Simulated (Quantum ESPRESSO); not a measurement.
# Angle-resolved view of the (100) face of rock-salt TaN (8-atom slab), part 2 of 5

Wanted: the bands by layer, the work function or ionisation potential, and valence spectra of the (100) face of rock-salt TaN (8-atom slab). Spin–orbit coupling is left out of the bands unless a step names it.

Quantum ESPRESSO 7.5; DFT, PBEsol, plane waves, ultrasoft GBRV pseudopotentials, scalar-relativistic.

So far: Starting point; Relaxation.

## Step 3: Self-consistent run

The self-consistent run comes first.

scf.in

```
&control
  calculation = 'scf'
  prefix = 'pes'
  outdir = './tmp'
  pseudo_dir = './pp'
  tprnfor = .true.
/
&system
  ibrav = 0
  nat = 8
  ntyp = 2
  ecutwfc = 40.0
  ecutrho = 200.0
  occupations = 'smearing'
  nbnd = 45
  smearing = 'fd'
  degauss = 0.00147
  nspin = 2
  starting_magnetization(2) = -0.046
/
&electrons
  conv_thr = 4.8e-08
  mixing_beta = 0.3
  electron_maxstep = 120
  mixing_mode = 'local-TF'
/
ATOMIC_SPECIES
N 14.0070 n_pbesol_v1.2.uspp.F.UPF
Ta 180.9479 ta_pbesol_v1.uspp.F.UPF
CELL_PARAMETERS angstrom
 3.081571400 0.000000000 0.000000000
 -3.081571400 3.081571400 0.000000000
 0.000000000 0.000000000 19.536999330
ATOMIC_POSITIONS crystal
N 1.000000000 1.000000000 0.676088100
Ta 1.000000000 0.500000000 0.661151980
N 1.000000000 0.500000000 0.555765980
Ta 1.000000000 1.000000000 0.555765980
N 1.000000000 1.000000000 0.444234020
Ta 1.000000000 0.500000000 0.444234020
N 1.000000000 0.500000000 0.323911900
Ta 1.000000000 1.000000000 0.338848020
K_POINTS automatic
12 12 1 0 0 0
```

Run with:

```
> OMP_NUM_THREADS=1 mpirun -n 4 pw.x -nk 4 -in scf.in > scf.out
```

Output:

```text
[banner, memory and clock lines left out]
Program PWSCF v.7.5 starts

          URL

     Message from routine setup:
     using ibrav=0 with symmetry is DISCOURAGED, use correct ibrav instead

     G-vector sticks info

     bravais-lattice index     =            0
     lattice parameter (alat)  =       5.8233  a.u.
     unit-cell volume          =    1251.9844 (a.u.)^3
     number of atoms/cell      =            8
     number of atomic types    =            2
     number of electrons       =        72.00
     number of Kohn-Sham states=           45
     kinetic-energy cutoff     =      40.0000  Ry
     charge density cutoff     =     200.0000  Ry
     scf convergence threshold =      4.8E-08
     mixing beta               =       0.3000
     number of iterations used =            8  local-TF  mixing
     Exchange-correlation= SLA  PW   PSX  PSC
                           (   1   4  10   8   0   0   0)

     celldm(1)=   5.823326  celldm(2)=   0.000000  celldm(3)=   0.000000
     celldm(4)=   0.000000  celldm(5)=   0.000000  celldm(6)=   0.000000

     crystal axes: (cart. coord. in units of alat)
               a(1) = (   1.000000   0.000000   0.000000 )
               a(2) = (  -1.000000   1.000000   0.000000 )
               a(3) = (   0.000000   0.000000   6.339947 )

     reciprocal axes: (cart. coord. in units 2 pi/alat)
               b(1) = (  1.000000  1.000000 -0.000000 )
               b(2) = (  0.000000  1.000000  0.000000 )
               b(3) = (  0.000000 -0.000000  0.157730 )

     PseudoPot. # 1 for N  read from file:
     ./pp/n_pbesol_v1.2.uspp.F.UPF
     Pseudo is Ultrasoft + core correction, Zval =  5.0
     Generated by new atomic code, or converted to UPF format
     Using radial grid of  729 points,  4 beta functions with:
                l(1) =   0
                l(2) =   0
                l(3) =   1
                l(4) =   1
     Q(r) pseudized with  8 coefficients,  rinner =    0.900   0.900   0.900

     PseudoPot. # 2 for Ta read from file:
     ./pp/ta_pbesol_v1.uspp.F.UPF
     Pseudo is Ultrasoft + core correction, Zval = 13.0
     Generated by new atomic code, or converted to UPF format
     Using radial grid of  921 points,  7 beta functions with:
                l(1) =   0
                l(2) =   0
                l(3) =   1
                l(4) =   1
                l(5) =   2
                l(6) =   2
                l(7) =   3
     Q(r) pseudized with  6 coefficients,  rinner =    1.300   1.300   1.300
                                                       1.300   1.300   1.300
                                                       1.300

     atomic species   valence    mass     pseudopotential
     N                 5.00    14.00700     N ( 1.00)
     Ta               13.00   180.94790     Ta( 1.00)

     Starting magnetic structure
     atomic species   magnetization
     N               0.000
     Ta             -0.046

     16 Sym. Ops., with inversion, found ( 8 have fractional translation)

   Cartesian axes

     site n.     atom                  positions (alat units)
         1        N      tau(   1) = (   0.0000000   1.0000000   4.2863627  )
         2        Ta     tau(   2) = (   0.5000000   0.5000000   4.1916685  )
         3        N      tau(   3) = (   0.5000000   0.5000000   3.5235269  )
         4        Ta     tau(   4) = (   0.0000000   1.0000000   3.5235269  )
         5        N      tau(   5) = (   0.0000000   1.0000000   2.8164201  )
         6        Ta     tau(   6) = (   0.5000000   0.5000000   2.8164201  )
         7        N      tau(   7) = (   0.5000000   0.5000000   2.0535843  )
         8        Ta     tau(   8) = (   0.0000000   1.0000000   2.1482785  )

     number of k points=    28  Fermi-Dirac smearing, width (Ry)=  0.0015
                       cart. coord. in units 2pi/alat
        k(    1) = (   0.0000000   0.0000000   0.0000000), wk =   0.0069444
        k(    2) = (   0.0000000   0.0833333   0.0000000), wk =   0.0277778
        k(    3) = (   0.0000000   0.1666667   0.0000000), wk =   0.0277778
        k(    4) = (   0.0000000   0.2500000   0.0000000), wk =   0.0277778
        k(    5) = (   0.0000000   0.3333333   0.0000000), wk =   0.0277778
        k(    6) = (   0.0000000   0.4166667   0.0000000), wk =   0.0277778
        k(    7) = (   0.0000000  -0.5000000   0.0000000), wk =   0.0138889
        k(    8) = (   0.0833333   0.0833333   0.0000000), wk =   0.0277778
        k(    9) = (   0.0833333   0.1666667   0.0000000), wk =   0.0555556
        k(   10) = (   0.0833333   0.2500000   0.0000000), wk =   0.0555556
        k(   11) = (   0.0833333   0.3333333   0.0000000), wk =   0.0555556
        k(   12) = (   0.0833333   0.4166667   0.0000000), wk =   0.0555556
        k(   13) = (   0.0833333   0.5000000   0.0000000), wk =   0.0277778
        k(   14) = (   0.1666667   0.1666667   0.0000000), wk =   0.0277778
        k(   15) = (   0.1666667   0.2500000   0.0000000), wk =   0.0555556
        k(   16) = (   0.1666667   0.3333333   0.0000000), wk =   0.0555556
[...]
k(   21) = (   0.2500000   0.4166667   0.0000000), wk =   0.0555556
        k(   22) = (   0.2500000   0.5000000   0.0000000), wk =   0.0277778
        k(   23) = (   0.3333333   0.3333333   0.0000000), wk =   0.0277778
        k(   24) = (   0.3333333   0.4166667   0.0000000), wk =   0.0555556
        k(   25) = (   0.3333333   0.5000000   0.0000000), wk =   0.0277778
        k(   26) = (   0.4166667   0.4166667   0.0000000), wk =   0.0277778
        k(   27) = (   0.4166667   0.5000000   0.0000000), wk =   0.0277778
        k(   28) = (  -0.5000000  -0.5000000   0.0000000), wk =   0.0069444

     Dense  grid:    59743 G-vectors     FFT dimensions: (  27,  40, 180)

     Smooth grid:    42833 G-vectors     FFT dimensions: (  24,  36, 150)

     Generating pointlists ...
     new r_m :   0.2756 (alat units)  1.6050 (a.u.) for type    1
     new r_m :   0.2756 (alat units)  1.6050 (a.u.) for type    2

     Initial potential from superposition of free atoms

     starting charge      71.9959, renormalised to      72.0000

     negative rho (up, down):  1.780E-01 1.952E-01
     Starting wfcs are   68 randomized atomic wfcs

     per-process dynamical memory:   125.9 Mb

     Self-consistent Calculation

     iteration #  1     ecut=    40.00 Ry     beta= 0.30
     Davidson diagonalization with overlap
     ethr =  1.00E-02,  avg # of iterations =  2.0

     negative rho (up, down):  1.803E-01 1.927E-01

     total energy              =    -648.00433087 Ry
[...]
estimated scf accuracy    <       0.00000026 Ry

     total magnetization       =    -0.00 Bohr mag/cell
     absolute magnetization    =     0.00 Bohr mag/cell

     iteration # 20     ecut=    40.00 Ry     beta= 0.30
     Davidson diagonalization with overlap
     ethr =  2.37E-10,  avg # of iterations =  3.5

     negative rho (up, down):  1.950E-01 1.950E-01

     Magnetic moment per site  (integrated on atomic sphere of radius R)
     atom   1 (R=0.276)  charge=  4.4335  magn= -0.0000
     atom   2 (R=0.276)  charge=  8.3072  magn= -0.0000
     atom   3 (R=0.276)  charge=  4.6348  magn= -0.0000
     atom   4 (R=0.276)  charge=  8.3493  magn= -0.0000
     atom   5 (R=0.276)  charge=  4.6348  magn= -0.0000
     atom   6 (R=0.276)  charge=  8.3493  magn= -0.0000
     atom   7 (R=0.276)  charge=  4.4335  magn= -0.0000
     atom   8 (R=0.276)  charge=  8.3072  magn= -0.0000

     End of self-consistent calculation

 ------ SPIN UP ------------

          k = 0.0000 0.0000 0.0000 (  5343 PWs)   bands (ev):

   -61.3234 -61.3147 -61.2581 -61.2233 -28.2533 -28.1215 -27.8452 -27.8452
   -27.8072 -27.7351 -27.7351 -27.5697 -27.5697 -27.5244 -27.5196 -27.5196
   -10.6665  -9.9469  -8.7612  -8.6457   0.1325   0.8696   2.5447   2.6398
     2.8215   2.8967   2.8967   3.1241   3.1241   3.4529   4.6210   4.6210
     4.6489   4.6489   4.8925   5.7602   6.3360   6.3360   7.6828   8.2107
     8.5985   8.5985   8.8651   9.2933   9.3193

          k = 0.0000 0.0833 0.0000 (  5321 PWs)   bands (ev):

   -61.3208 -61.3127 -61.2571 -61.2232 -28.2419 -28.1384 -27.8871 -27.8588
   -27.8360 -27.7285 -27.6919 -27.6312 -27.5678 -27.5533 -27.5201 -27.4995
   -10.5530  -9.8506  -8.6616  -8.5475   0.0798   0.7607   1.9231   2.3526
     2.6133   2.6573   2.7630   2.7925   3.2595   3.5550   4.1691   4.2800
     4.2986   4.6605   5.5207   6.1735   6.3486   6.4139   7.6731   8.2291
     8.5620   9.1624   9.2908   9.3958   9.8348

          k = 0.0000 0.1667 0.0000 (  5326 PWs)   bands (ev):

   -61.3137 -61.3073 -61.2542 -61.2230 -28.2131 -28.1945 -28.0222 -27.8967
   -27.8095 -27.7268 -27.7106 -27.6852 -27.6140 -27.5632 -27.5223 -27.4927
   -10.2317  -9.5809  -8.3796  -8.2701  -0.1175   0.3150   1.1990   1.4597
     1.9651   2.0664   2.2571   2.5180   2.8232   3.0162   3.5468   3.5525
     4.6957   5.3532   6.1587   6.6294   6.6465   6.9762   7.6913   8.3898
     8.7148   9.6099  10.1237  10.4273  10.7805

          k = 0.0000 0.2500 0.0000 (  5334 PWs)   bands (ev):

   -61.3037 -61.2995 -61.2502 -61.2235 -28.2850 -28.2008 -28.1499 -27.9788
[...]
9.0543   9.8490  10.4884  10.6456  10.7969

          k = 0.0000 0.3333 0.0000 (  5350 PWs)   bands (ev):

[...]
9.5440  10.0026  10.0568  10.3153  10.4391

          k = 0.0000 0.4167 0.0000 (  5352 PWs)   bands (ev):

[...]
9.8356   9.9098  10.0855  10.2102  10.3619

          k = 0.0000-0.5000 0.0000 (  5344 PWs)   bands (ev):

[...]
9.8649   9.8649  10.1896  10.1896  10.5528

          k = 0.0833 0.0833 0.0000 (  5331 PWs)   bands (ev):

[...]
8.5141   9.0418   9.3496   9.5645  10.4707

          k = 0.0833 0.1667 0.0000 (  5337 PWs)   bands (ev):

[...]
9.0728   9.6748   9.7203   9.9301  10.6535

          k = 0.0833 0.2500 0.0000 (  5335 PWs)   bands (ev):

[...]
9.5454   9.9357   9.9592  10.2262  10.6884

          k = 0.0833 0.3333 0.0000 (  5357 PWs)   bands (ev):

[...]
9.4051   9.9436  10.0129  10.2798  10.5391

          k = 0.0833 0.4167 0.0000 (  5350 PWs)   bands (ev):

[...]
10.0909  10.2077  10.3615  10.4364  10.4687

          k = 0.0833 0.5000 0.0000 (  5334 PWs)   bands (ev):

[...]
10.1998  10.1998  10.4587  10.4588  10.5079

          k = 0.1667 0.1667 0.0000 (  5326 PWs)   bands (ev):

[...]
9.2425   9.7294   9.8488   9.9697  10.0097

          k = 0.1667 0.2500 0.0000 (  5342 PWs)   bands (ev):

[...]
9.0480   9.9071  10.0059  10.2168  10.3510

          k = 0.1667 0.3333 0.0000 (  5350 PWs)   bands (ev):

[...]
9.5157   9.8386  10.1581  10.4487  10.5204

          k = 0.1667 0.4167 0.0000 (  5354 PWs)   bands (ev):

[...]
k =-0.5000-0.5000 0.0000 (  5392 PWs)   bands (ev):

[...]
------ SPIN DOWN ----------

[...]
k = 0.0000-0.5000 0.0000 (  5344 PWs)   bands (ev):

[...]
k = 0.2500 0.3333 0.0000 (  5369 PWs)   bands (ev):

[...]
k = 0.2500 0.4167 0.0000 (  5366 PWs)   bands (ev):

[...]
10.2252  10.4293  10.9496  11.0104  11.0413

          k = 0.2500 0.5000 0.0000 (  5346 PWs)   bands (ev):

[...]
10.7124  10.7124  11.1751  11.1752  11.2636

          k = 0.3333 0.3333 0.0000 (  5360 PWs)   bands (ev):

[...]
10.2195  10.2985  10.9389  11.0658  11.0660

          k = 0.3333 0.4167 0.0000 (  5358 PWs)   bands (ev):

[...]
10.6772  10.9743  11.2639  11.4054  11.4628

          k = 0.3333 0.5000 0.0000 (  5358 PWs)   bands (ev):

[...]
11.1893  11.1893  11.4010  11.4010  11.6266

          k = 0.4167 0.4167 0.0000 (  5400 PWs)   bands (ev):

[...]
11.2719  11.4157  11.4589  11.5543  11.6723

          k = 0.4167 0.5000 0.0000 (  5396 PWs)   bands (ev):

[...]
-9.5631  -9.5631  -7.9876  -7.9876   0.6638   0.6638   1.1250   1.1250
     1.4870   1.4870   2.5417   2.5417   2.8075   2.8075   3.1245   3.1245
     4.2208   4.2208   6.3219   6.3219   9.5873   9.5873  10.1870  10.1870
    11.5174  11.5174  11.6146  11.6147  11.9240

          k =-0.5000-0.5000 0.0000 (  5392 PWs)   bands (ev):

   -61.2623 -61.2623 -61.2130 -61.2130 -28.3333 -28.3333 -28.1715 -28.1715
   -27.9266 -27.9266 -27.9014 -27.9014 -27.8386 -27.8386 -27.7685 -27.7685
    -9.6333  -9.6333  -8.0554  -8.0554   1.0506   1.0506   1.1952   1.1952
     1.4771   1.4771   2.5911   2.5911   2.9930   2.9930   3.2686   3.2686
     3.9963   3.9963   6.2831   6.2831   9.6392   9.6392  10.1101  10.1101
    11.5737  11.5738  11.7884  11.7884  11.8194

     the Fermi energy is     7.8930 ev

!    total energy              =    -647.87712261 Ry
     estimated scf accuracy    <       0.00000004 Ry
     smearing contrib. (-TS)   =      -0.00040550 Ry
     internal energy E=F+TS    =    -647.87671711 Ry

     The total energy is F=E-TS. E is the sum of the following terms:
     one-electron contribution =   -3803.60367652 Ry
     hartree contribution      =    1914.72753378 Ry
     xc contribution           =    -189.77164733 Ry
     ewald contribution        =    1430.77107296 Ry

     total magnetization       =    -0.00 Bohr mag/cell
     absolute magnetization    =     0.00 Bohr mag/cell

     convergence has been achieved in  20 iterations

     negative rho (up, down):  1.950E-01 1.950E-01

     Forces acting on atoms (cartesian axes, Ry/au):

     atom    1 type  1   force =     0.00000000    0.00000000    0.00452640
     atom    2 type  2   force =     0.00000000    0.00000000   -0.00399953
     atom    3 type  1   force =     0.00000000    0.00000000   -0.01341166
     atom    4 type  2   force =     0.00000000    0.00000000    0.05297630
     atom    5 type  1   force =     0.00000000    0.00000000    0.01341166
     atom    6 type  2   force =     0.00000000    0.00000000   -0.05297630
     atom    7 type  1   force =     0.00000000    0.00000000   -0.00452640
     atom    8 type  2   force =     0.00000000    0.00000000    0.00399953

     Total force =     0.077754     Total SCF correction =     0.000290

     XML data file, charge density, pseudopotentials, collected wavefunctions

                                        0.00s GPU  (    1216 calls)
```

Wall time 2.8 min (4 MPI ranks of Arm Neoverse V1, shared host).

Numbers from this step:

```yaml
free_energy: -8814.8173 eV
fermi_energy: 7.893 eV
```

## Step 4: Planar potential and vacuum level

pp.x writes the bare plus Hartree potential and average.x takes its planar mean, whose flat part in the vacuum is the vacuum level.

pp.in

```
&inputpp
  prefix = 'pes'
  outdir = './tmp'
  filplot = 'v.dat'
  plot_num = 11
/
```

average.in

```
1
v.dat
1.0
400
3
3.779
```

Run with:

```
> OMP_NUM_THREADS=1 pp.x -in pp.in > pp.out
> OMP_NUM_THREADS=1 average.x < average.in > average.out
```

Output:

```text
[banner, memory and clock lines left out]
Program POST-PROC v.7.5 starts

          URL

     ./tmp/pes.save/

     IMPORTANT: XC functional enforced from input :
     Exchange-correlation= PBESOL
                           (   1   4  10   8   0   0   0)
     Any further DFT definition will be discarded
     Please, verify this is what you really want

     G-vector sticks info

     negative rho (up, down):  1.950E-01 1.950E-01

     Calling punch_plot, plot_num =  11
     Writing data to file  v.dat
     Message from routine chdens:
     namelist plot not found or invalid, exiting
```

It took 2.2 s on 1 MPI rank.

This step gave:

```
work function, upper face : 3.482 eV
work function, lower face : 3.482 eV
```

From the Fermi level. Planar mean, electrostatic potential against z:

| z (Å) | planar mean, electrostatic potential (eV) |
| --- | --- |
| 0.0 | 3.48 |
| 0.5 | 3.48 |
| 1.0 | 3.48 |
| 1.5 | 3.48 |
| 2.0 | 3.48 |
| 2.5 | 3.48 |
| 3.0 | 3.47 |
| 3.5 | 3.44 |
| 4.0 | 3.36 |
| 4.5 | 3.11 |
| 5.0 | 2.28 |
| 5.5 | -0.821 |
| 6.0 | -10.8 |
| 6.5 | -15.3 |
| 7.0 | -8.54 |
| 7.5 | -5.44 |
| 8.0 | -7.52 |
| 8.5 | -15.8 |
| 9.0 | -13.1 |
| 9.5 | -5.92 |
| 10.0 | -5.59 |
| 10.5 | -12.4 |
| 11.0 | -16.3 |
| 11.5 | -7.94 |
| 12.0 | -5.29 |
| 12.5 | -8.29 |
| 13.0 | -14.8 |
| 13.5 | -11.8 |
| 14.0 | -1.27 |
| 14.5 | 2.17 |
| 15.0 | 3.08 |
| 15.5 | 3.35 |
| 16.0 | 3.43 |
| 16.5 | 3.46 |
| 17.0 | 3.47 |
| 17.5 | 3.48 |
| 18.0 | 3.48 |
| 18.5 | 3.48 |
| 19.0 | 3.48 |

(Continued in part 3 of 5.)

[Logs are printed without paths, hosts, clocks, repeated set-up lines and the standing remarks that a program may print on its own settings, such as how far it seeks lower states.]

[Hosts, paths, dates, database ids (printed as entryN), source tags and the programs' standing remarks are cut or masked in the printed files.]

[Maps of the electrostatic potential energy from the unnamed code leave out the sawtooth potential of an applied field or a dipole correction, so their vacuum need not be flat; work functions include it.]
